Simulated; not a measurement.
# TlFe2S2: parallel and opposed starts, part 2 of 2

Aim: find out whether TlFe2S2 carries moments, and which collinear order costs least.

Plane-wave spin-polarised DFT; first run at PBEsol with U = 4.5 eV on Fe d; each input names its own settings.

So far, largest site moment (μB): step 2 (start 1: ferro ++) 3.13; step 3 (run 2 (antiferro +−)) 3.18.

In doubt: couplings from runs with rigid moments are approximate, which bears on exchange couplings and what follows from them.

## (4) Start 3: antiferro q=(0,0,1/2) +−+−

Level of this step: PBEsol with U = 4.5 eV on Fe d; plane-wave spin-polarised DFT, collinear, PAW, self-consistent single point; PAW set soft_1.

Wavevectors q are in fractions of the reciprocal vectors of the first cell as typed.

The shells start from the occupation matrices of the lowest run so far, in the hope that the orders share one orbital state.

The cell is doubled to 10 atoms to hold this order.

Contents of input.yaml:

```yaml
crystal:
  lattice:
    - [-1.813012, 1.813012, 7.264464]
    - [1.813012, -1.813012, 7.264464]
    - [3.626024, 3.626024, -14.528928]
  atoms:
    - { symbol: Tl, position: [0.0, 0.0, 0.0] }
    - { symbol: Tl, position: [0.0, 0.0, 0.5] }
    - { symbol: Fe, position: [0.75, 0.25, 0.25], spin: 4.0 }
    - { symbol: Fe, position: [0.75, 0.25, 0.75], spin: -4.0 }
    - { symbol: Fe, position: [0.25, 0.75, 0.25], spin: 4.0 }
    - { symbol: Fe, position: [0.25, 0.75, 0.75], spin: -4.0 }
    - { symbol: S, position: [0.647283, 0.647283, 0.0] }
    - { symbol: S, position: [0.647283, 0.647283, 0.5] }
    - { symbol: S, position: [0.352717, 0.352717, 0.0] }
    - { symbol: S, position: [0.352717, 0.352717, 0.5] }
magnetization:
  spin_polarized: true
kpoints:
  mp_grid: { grid: [10, 10, 5] }
hamiltonian:
  xc: pbesol
  hubbard:
    occupation_matrices:
      a1_more:
        matrix:
          - [0.9362, 0.0, 0.0, 0.0, 0.0]
          - [0.0, 0.957, 0.0, 0.0, 0.0]
          - [0.0, 0.0, 0.957, 0.0, 0.0]
          - [0.0, 0.0, 0.0, 0.9697, 0.0]
          - [0.0, 0.0, 0.0, 0.0, 0.9071]
      a1_less:
        matrix:
          - [0.9414, 0.0, 0.0, 0.0, 0.0]
          - [0.0, 0.1024, 0.0, 0.0, 0.0]
          - [0.0, 0.0, 0.1024, 0.0, 0.0]
          - [0.0, 0.0, 0.0, 0.0736, 0.0]
          - [0.0, 0.0, 0.0, 0.0, 0.926]
      a2_more:
        matrix:
          - [0.9829, 0.0, 0.0, 0.0, 0.0]
          - [0.0, 0.9833, 0.0, 0.0, 0.0]
          - [0.0, 0.0, 0.9833, 0.0, 0.0]
          - [0.0, 0.0, 0.0, 0.9868, 0.0]
          - [0.0, 0.0, 0.0, 0.0, 0.9887]
      a2_less:
        matrix:
          - [0.9468, 0.0, 0.0, 0.0, -0.0002]
          - [0.0, 0.1462, 0.0, 0.0, 0.0]
          - [0.0, 0.0, 0.1462, 0.0, 0.0]
          - [0.0, 0.0, 0.0, 0.127, 0.0]
          - [-0.0002, 0.0, 0.0, 0.0, 0.2537]
    sites:
      - { site: 2, l: d, u_eff: 4.5, starting_ns: [{ spin: up, occupation_matrix: a1_more }, { spin: down, occupation_matrix: a1_less }] }
      - { site: 3, l: d, u_eff: 4.5, starting_ns: [{ spin: up, occupation_matrix: a1_less }, { spin: down, occupation_matrix: a1_more }] }
      - { site: 4, l: d, u_eff: 4.5, starting_ns: [{ spin: up, occupation_matrix: a2_more }, { spin: down, occupation_matrix: a2_less }] }
      - { site: 5, l: d, u_eff: 4.5, starting_ns: [{ spin: up, occupation_matrix: a2_less }, { spin: down, occupation_matrix: a2_more }] }
    projectors: ortho-atomic
  pseudopotentials: { kind: paw, paw: { folder: soft_1 }, xc_functional: pbe }
scf:
  occupations: { method: fermi_dirac, width: 0.05 }
  lower_state_search: "off"
checkpoint:
  write: ground.run
  compress: false
  write_wavefunctions: false
  write_every: 100000
```

Command:

```console
> dft run input.yaml --threads 4 --pin off --max-ram 8192MiB --backend cpu --events-out ev --progress --plain --runs-dir out
```

Numbers of over 12 decimals in the logs are rounded to 6 here.

What it wrote:

```text
[...]
Crystal: 10 atoms, lattice volume = 191.027 Å³
Basis set: ecut = 420 eV, 3765 PW (Γ), FFT grids on a1+a2+a3, a2, −a1+a2
Bands: 78, of which v1, the nominal top of the filled ones, is band 57 counted from 1 (56 counted from 0)
Symmetry: 4 space group operations
k-points: 93 of 500 (time reversal used)
[...]
Free energy (F): -43923.747865 eV
[...]
Internal energy: -43923.746535 eV  (E = F + TS)
E sigma→0 (E₀):  -43923.747200 eV
Entropy (-TS):   -0.001330 eV (-0.133 meV/atom)
Fermi energy:    10.687184 eV
[...]
--- Specified on-site occupations, and those of the state reported ---
  electrons in the specified blocks: 26.8354 specified, 26.8099 found
[...]
Occupation matrices written to <dir>
[key lines of the parts left out:]
SCF converged after 20 iterations
Magnetization: 0.0000 μB (57.0000 up, 57.0000 down)
```

The job ended after 74 s (4 threads of Arm Neoverse V2, shared host; peak memory 2 GiB).

Site moment by atom:

```tsv
atom	site moment (μB)
Tl1	0.00
Tl2	0.00
Fe3	2.58
Fe4	-2.58
Fe5	3.14
Fe6	-3.14
S7	0.00
S8	0.00
S9	0.00
S10	0.00
```

The run ends antiferromagnetic, with moments up to 3.14 μB, 36.4 meV an atom below the first run in free energy.

## (5) Run 4 (antiferro q=(0,1/2,0) +−+−)

The density is converged from the given moments; the state reached depends on that start.

The shells start from the occupation matrices of the lowest run so far, in the hope that the orders share one orbital state.

The cell is doubled to 10 atoms to hold this order.

This run holds the same structure in another cell (b 7.704 → 15.407 Å, c 15.407 → 7.704 Å).

Contents of input.yaml:

```yaml
crystal:
  lattice:
    - [-1.813012, 1.813012, 7.264464]
    - [3.626024, -3.626024, 14.528928]
    - [1.813012, 1.813012, -7.264464]
  atoms:
    - { symbol: Tl, position: [0.0, 0.0, 0.0] }
    - { symbol: Tl, position: [0.0, 0.5, 0.0] }
    - { symbol: Fe, position: [0.75, 0.125, 0.5], spin: 4.0 }
    - { symbol: Fe, position: [0.75, 0.625, 0.5], spin: -4.0 }
    - { symbol: Fe, position: [0.25, 0.375, 0.5], spin: 4.0 }
    - { symbol: Fe, position: [0.25, 0.875, 0.5], spin: -4.0 }
    - { symbol: S, position: [0.647283, 0.3236415, 0.0] }
    - { symbol: S, position: [0.647283, 0.8236415, 0.0] }
    - { symbol: S, position: [0.352717, 0.1763585, 0.0] }
    - { symbol: S, position: [0.352717, 0.6763585, 0.0] }
magnetization:
  spin_polarized: true
kpoints:
  mp_grid: { grid: [10, 5, 10] }
hamiltonian:
  xc: pbesol
  hubbard:
    occupation_matrices:
      a1_more:
        matrix:
          - [0.9594, 0.0, 0.0, 0.0, 0.0231]
          - [0.0, 0.9637, 0.0044, 0.0, 0.0]
          - [0.0, 0.0044, 0.9637, 0.0, 0.0]
          - [0.0, 0.0, 0.0, 0.9747, 0.0]
          - [0.0231, 0.0, 0.0, 0.0, 0.9374]
      a1_less:
        matrix:
          - [0.8919, 0.0, 0.0, 0.0, -0.0551]
          - [0.0, 0.105, -0.006, 0.0, 0.0]
          - [0.0, -0.006, 0.105, 0.0, 0.0]
          - [0.0, 0.0, 0.0, 0.0746, 0.0]
          - [-0.0551, 0.0, 0.0, 0.0, 0.8645]
      a2_more:
        matrix:
          - [0.9811, 0.0, 0.0, 0.0, -0.0002]
          - [0.0, 0.981, 0.0006, 0.0, 0.0]
          - [0.0, 0.0006, 0.981, 0.0, 0.0]
          - [0.0, 0.0, 0.0, 0.9877, 0.0]
          - [-0.0002, 0.0, 0.0, 0.0, 0.9882]
      a2_less:
        matrix:
          - [0.9298, 0.0, 0.0, 0.0, 0.1055]
          - [0.0, 0.149, 0.0091, 0.0, 0.0]
          - [0.0, 0.0091, 0.149, 0.0, 0.0]
          - [0.0, 0.0, 0.0, 0.1119, 0.0]
          - [0.1055, 0.0, 0.0, 0.0, 0.3062]
    sites:
      - { site: 2, l: d, u_eff: 4.5, starting_ns: [{ spin: up, occupation_matrix: a1_more }, { spin: down, occupation_matrix: a1_less }] }
      - { site: 3, l: d, u_eff: 4.5, starting_ns: [{ spin: up, occupation_matrix: a1_less }, { spin: down, occupation_matrix: a1_more }] }
      - { site: 4, l: d, u_eff: 4.5, starting_ns: [{ spin: up, occupation_matrix: a2_more }, { spin: down, occupation_matrix: a2_less }] }
      - { site: 5, l: d, u_eff: 4.5, starting_ns: [{ spin: up, occupation_matrix: a2_less }, { spin: down, occupation_matrix: a2_more }] }
    projectors: ortho-atomic
  pseudopotentials: { kind: paw, paw: { folder: soft_1 }, xc_functional: pbe }
scf:
  occupations: { method: fermi_dirac, width: 0.05 }
  lower_state_search: "off"
checkpoint:
  write: ground.run
  compress: false
  write_wavefunctions: false
  write_every: 100000
```

What it wrote:

```text
[...]
Crystal: 10 atoms, lattice volume = 191.027 Å³
Basis set: ecut = 420 eV, 3737 PW (Γ), FFT grids on a1+a3, a2+2a3, a3
Bands: 78, of which v1, the nominal top of the filled ones, is band 57 counted from 1 (56 counted from 0)
Symmetry: 1 space group operations
k-points: 252 of 500 (time reversal used)
[...]
Free energy (F): -43923.843606 eV
[...]
Internal energy: -43923.843475 eV  (E = F + TS)
E sigma→0 (E₀):  -43923.843540 eV
Entropy (-TS):   -0.000130 eV (-0.013 meV/atom)
Fermi energy:    10.439676 eV
[...]
--- Specified on-site occupations, and those of the state reported ---
  electrons in the specified blocks: 26.8096 specified, 26.8192 found
[...]
Occupation matrices written to <dir>
[key lines of the parts left out:]
SCF converged after 36 iterations
Magnetization: 0.0000 μB (57.0000 up, 57.0000 down)
```

The job ended after 4 min (4 threads; peak memory 4.6 GiB; 16 min of CPU time).

The run ends antiferromagnetic, with moments up to 3.08 μB, 46.0 meV an atom below the first run in free energy.

## (6) Start 5: antiferro q=(0,0,1/2) +−+−

An open shell under U can end in several orbital states, so this order is run again from the occupation matrices of the lowest run so far.

Contents of input.yaml:

```yaml
crystal:
  lattice:
    - [-1.813012, 1.813012, 7.264464]
    - [1.813012, -1.813012, 7.264464]
    - [3.626024, 3.626024, -14.528928]
  atoms:
    - { symbol: Tl, position: [0.0, 0.0, 0.0] }
    - { symbol: Tl, position: [0.0, 0.0, 0.5] }
    - { symbol: Fe, position: [0.75, 0.25, 0.25], spin: 4.0 }
    - { symbol: Fe, position: [0.75, 0.25, 0.75], spin: -4.0 }
    - { symbol: Fe, position: [0.25, 0.75, 0.25], spin: 4.0 }
    - { symbol: Fe, position: [0.25, 0.75, 0.75], spin: -4.0 }
    - { symbol: S, position: [0.647283, 0.647283, 0.0] }
    - { symbol: S, position: [0.647283, 0.647283, 0.5] }
    - { symbol: S, position: [0.352717, 0.352717, 0.0] }
    - { symbol: S, position: [0.352717, 0.352717, 0.5] }
magnetization:
  spin_polarized: true
kpoints:
  mp_grid: { grid: [10, 10, 5] }
hamiltonian:
  xc: pbesol
  hubbard:
    occupation_matrices:
      a1_more:
        matrix:
          - [0.9646, 0.0043, 0.0, 0.0002, 0.0]
          - [0.0043, 0.9688, 0.0, -0.0044, 0.0]
          - [0.0, 0.0, 0.973, 0.0, 0.0046]
          - [0.0002, -0.0044, 0.0, 0.9786, 0.0]
          - [0.0, 0.0, 0.0046, 0.0, 0.9561]
      a1_less:
        matrix:
          - [0.8652, 0.0931, -0.0001, 0.0072, 0.0]
          - [0.0931, 0.1255, 0.0, -0.0131, 0.0001]
          - [-0.0001, 0.0, 0.131, 0.0, 0.1343]
          - [0.0072, -0.0131, 0.0, 0.0796, -0.0001]
          - [0.0, 0.0001, 0.1343, -0.0001, 0.7657]
      a2_more:
        matrix:
          - [0.9781, 0.0051, 0.0, -0.0018, 0.0]
          - [0.0051, 0.9785, 0.0, -0.0019, 0.0]
          - [0.0, 0.0, 0.981, 0.0, 0.0031]
          - [-0.0018, -0.0019, 0.0, 0.9869, 0.0]
          - [0.0, 0.0, 0.0031, 0.0, 0.9833]
      a2_less:
        matrix:
          - [0.8482, -0.0825, 0.0001, 0.2485, -0.0004]
          - [-0.0825, 0.1857, 0.0, -0.0585, 0.0001]
          - [0.0001, 0.0, 0.1441, 0.0, 0.0525]
          - [0.2485, -0.0585, 0.0, 0.2048, -0.0002]
          - [-0.0004, 0.0001, 0.0525, -0.0002, 0.3109]
    sites:
      - { site: 2, l: d, u_eff: 4.5, starting_ns: [{ spin: up, occupation_matrix: a1_more }, { spin: down, occupation_matrix: a1_less }] }
      - { site: 3, l: d, u_eff: 4.5, starting_ns: [{ spin: up, occupation_matrix: a1_less }, { spin: down, occupation_matrix: a1_more }] }
      - { site: 4, l: d, u_eff: 4.5, starting_ns: [{ spin: up, occupation_matrix: a2_more }, { spin: down, occupation_matrix: a2_less }] }
      - { site: 5, l: d, u_eff: 4.5, starting_ns: [{ spin: up, occupation_matrix: a2_less }, { spin: down, occupation_matrix: a2_more }] }
    projectors: ortho-atomic
  pseudopotentials: { kind: paw, paw: { folder: soft_1 }, xc_functional: pbe }
scf:
  occupations: { method: fermi_dirac, width: 0.05 }
  lower_state_search: "off"
checkpoint:
  write: ground.run
  compress: false
  write_wavefunctions: false
  write_every: 100000
```

What it wrote:

```text
Warning: crystal.symmetry: narrowed to the stabiliser of the occupation matrices — unitary ops 8 → 1, anti-unitary 8 → 1; lowered by the specified shells (site 2, l: d), (site 3, l: d), (site 4, l: d), (site 5, l: d); largest admitted image defect 4.4e-16, smallest excluded 2.7e-1 — at a splitting's scale: the group the occupation matrices' own texture admits
[...]
SCF iter  29: F=—  HF=-43923.748227 eV  |F-HF|=—  |Δ(HF+E_count)|=   2.39e-5  Δρ=2.21e-5 (↑2.21e-5 ↓2.21e-5)  dr2=6.94e-7  dr2_m=4.33e-7  M=0.000 μB ∫|m|=12.694 μB  β_m=0.98  ethr=2.12e-9  ⟨swp⟩=3.6  Hψ=45287  notcnv=0  defer=2379
SCF iter  30: F=—  HF=-43923.748232 eV  |F-HF|=—  |Δ(HF+E_count)|=   5.33e-6  Δρ=2.00e-5 (↑2.00e-5 ↓2.00e-5)  dr2=8.64e-7  dr2_m=3.15e-7  M=0.000 μB ∫|m|=12.694 μB  β_m=0.99  ethr=6.09e-10  ⟨swp⟩=2.7  Hψ=32335  notcnv=0  defer=2379
Error: SIGTERM received: cancelled by the caller after 30 completed SCF iterations
```

The job ended after 4.1 min (4 threads; peak memory 4.6 GiB).

Residual by cycle:

cycle, log10 residual and a bar from the least value:
```
        1        0.9 ##############################
        4       -0.7 #######################
        6       -2.2 #################
        9       -2.9 ##############
       12       -2.9 ##############
       14       -3.9 #########
       17       -4.0 #########
       19       -3.6 ###########
       22       -4.5 #######
       25       -5.1 ####
       27       -4.7 ######
       30       -6.1
```

The run was cut off at its time limit.

After 30 cycles the residual stands at 8.6e-7.

The program's message: “Error: SIGTERM received: cancelled by the caller after 30 completed SCF iterations”

## (7) Start 6: antiferro +−

The same order again, its shells started from the orbital state of the lowest run.

Contents of input.yaml:

```yaml
crystal:
  lattice:
    - [-1.813012, 1.813012, 7.264464]
    - [1.813012, -1.813012, 7.264464]
    - [1.813012, 1.813012, -7.264464]
  atoms:
    - { symbol: Tl, position: [0.0, 0.0, 0.0] }
    - { symbol: Fe, position: [0.75, 0.25, 0.5], spin: 4.0 }
    - { symbol: Fe, position: [0.25, 0.75, 0.5], spin: -4.0 }
    - { symbol: S, position: [0.647283, 0.647283, 0.0] }
    - { symbol: S, position: [0.352717, 0.352717, 0.0] }
magnetization:
  spin_polarized: true
kpoints:
  mp_grid: { grid: [10, 10, 10] }
hamiltonian:
  xc: pbesol
  hubbard:
    occupation_matrices:
      a1_more:
        matrix:
          - [0.9646, 0.0043, 0.0, 0.0002, 0.0]
          - [0.0043, 0.9688, 0.0, -0.0044, 0.0]
          - [0.0, 0.0, 0.973, 0.0, 0.0046]
          - [0.0002, -0.0044, 0.0, 0.9786, 0.0]
          - [0.0, 0.0, 0.0046, 0.0, 0.9561]
      a1_less:
        matrix:
          - [0.8652, 0.0931, -0.0001, 0.0072, 0.0]
          - [0.0931, 0.1255, 0.0, -0.0131, 0.0001]
          - [-0.0001, 0.0, 0.131, 0.0, 0.1343]
          - [0.0072, -0.0131, 0.0, 0.0796, -0.0001]
          - [0.0, 0.0001, 0.1343, -0.0001, 0.7657]
      a2_more:
        matrix:
          - [0.9781, 0.0051, 0.0, -0.0018, 0.0]
          - [0.0051, 0.9785, 0.0, -0.0019, 0.0]
          - [0.0, 0.0, 0.981, 0.0, 0.0031]
          - [-0.0018, -0.0019, 0.0, 0.9869, 0.0]
          - [0.0, 0.0, 0.0031, 0.0, 0.9833]
      a2_less:
        matrix:
          - [0.8482, -0.0825, 0.0001, 0.2485, -0.0004]
          - [-0.0825, 0.1857, 0.0, -0.0585, 0.0001]
          - [0.0001, 0.0, 0.1441, 0.0, 0.0525]
          - [0.2485, -0.0585, 0.0, 0.2048, -0.0002]
          - [-0.0004, 0.0001, 0.0525, -0.0002, 0.3109]
    sites:
      - { site: 1, l: d, u_eff: 4.5, starting_ns: [{ spin: up, occupation_matrix: a1_more }, { spin: down, occupation_matrix: a1_less }] }
      - { site: 2, l: d, u_eff: 4.5, starting_ns: [{ spin: up, occupation_matrix: a2_less }, { spin: down, occupation_matrix: a2_more }] }
    projectors: ortho-atomic
  pseudopotentials: { kind: paw, paw: { folder: soft_1 }, xc_functional: pbe }
scf:
  occupations: { method: fermi_dirac, width: 0.05 }
  lower_state_search: "off"
checkpoint:
  write: ground.run
  compress: false
  write_wavefunctions: false
  write_every: 100000
```

What it wrote:

```text
[...]
site 1 (l=d) ↓: largest change of an orbital's occupation 0.2305; electrons 1.9670 specified, 2.1460 found; spectral distance 0.1489
  site 1 (l=d) ↑: largest change of an orbital's occupation 0.0496; electrons 4.8411 specified, 4.7269 found; spectral distance 0.0593
  site 2 (l=d) ↓: largest change of an orbital's occupation 0.0099; electrons 4.9078 specified, 4.9249 found; spectral distance 0.0108
Occupation matrices written to <dir>
[key lines of the parts left out:]
SCF converged after 36 iterations
Magnetization: -0.9989 μB (28.0005 up, 28.9995 down)
Free energy (F): -21961.792047 eV
Fermi energy:    10.449533 eV
```

Elapsed: 4 min, on 4 threads; peak memory 2.9 GiB.

The run was cut off at the time limit after its SCF loop had closed; no result of it is taken.

## (8) The states side by side

Lowest of the starts tried; no proof of the ground state. Ranking, by row:

```tsv
typed order	final state	order kept	energy over the lowest (meV an atom)	energy (meV a magnetic atom)	largest moment (μB)	net moment (μB a cell)	atoms
antiferro q=(0,1/2,0) +-+-	antiferromagnetic	yes	0	0	3.08	0	10
antiferro q=(0,0,1/2) +-+-	antiferromagnetic	yes	9.574	23.93	3.135	0	10
antiferro +-	ferrimagnetic	yes	25.95	64.88	3.179	-0.999	5
ferro ++	ferromagnetic	yes	45.98	114.9	3.134	7	5
```

## (9) Do the couplings give these energies?

Couplings from a run on the lowest state (rigid moments), the nearest shells, then any above a tenth of the largest J:

```tsv
pair	distance (Å)	mean J (meV)	range within the shell (meV)
Fe–Fe	2.56	2.30	34
Fe–Fe	3.63	-4.85	1.9
Fe–Fe	5.13	-1.31	1.8
Fe–Fe	5.73	0.0778	0.50
Fe–Fe	7.25	0.0245	0.48
Fe–Fe	7.26	0.0770	0.017
Fe–Fe	7.69	0.102	0.21
Fe–Fe	7.70	-0.0818	0.17
```

With E = −Σ J e·e over ordered pairs, summed pair by pair out to 10.26 Å, the orders cost (meV a magnetic atom):

```tsv
typed order	self-consistent	from the couplings
antiferro q=(0,1/2,0) +-+-	0.0	0.0
antiferro q=(0,0,1/2) +-+-	23.9	57.6
antiferro +-	64.9	107.4
ferro ++	114.9	87.3
```

## (10) Summary of results

* lowest state found: antiferromagnetic (typed antiferro q=(0,1/2,0) +−+−)
* largest site moment in that state: 3.08 μB
* net moment a cell in that state: 0 μB
* next state: antiferromagnetic, 23.9 meV a magnetic atom higher

Of the runs that finished, the antiferromagnetic state from the start «antiferro q=(0,1/2,0) +−+−» lies lowest, with moments up to 3.08 μB, 24 meV a magnetic atom below the next, another antiferromagnetic state. Some runs did not keep the orbital occupations they were started from; how far that moves their energies was not tested. The couplings rank the orders otherwise than the self-consistent runs; why was not tested.

**Limits.** Only free energies at a smearing of 0.05 eV are compared; with states at the Fermi level the differences shift at zero width. Only 4 distinct end states were reached, which is no proof of the ground state: further patterns and wavevectors are not in the ranking. The cell is a computed entry of a database, at its computed volume; whether it is the phase that this substance takes at low temperature was not checked, so the results belong to this structure alone. The program's own search for lower states was off in the run that this rests on.

[Logs and program files are shortened in this print: banners, set-up blocks, solver, clock and traceback lines can be left out without a mark of their own.]

[Logs are printed without paths, hosts, clocks, repeated set-up lines and the standing remarks that a program may print on its own settings, such as how far it seeks lower states.]

[Hosts, paths, dates, database ids (printed as entryN), source tags and the programs' standing remarks are cut or masked in the printed files.]

[Where a cell is said to come from a database of computed structures, the database is the Materials Project.]
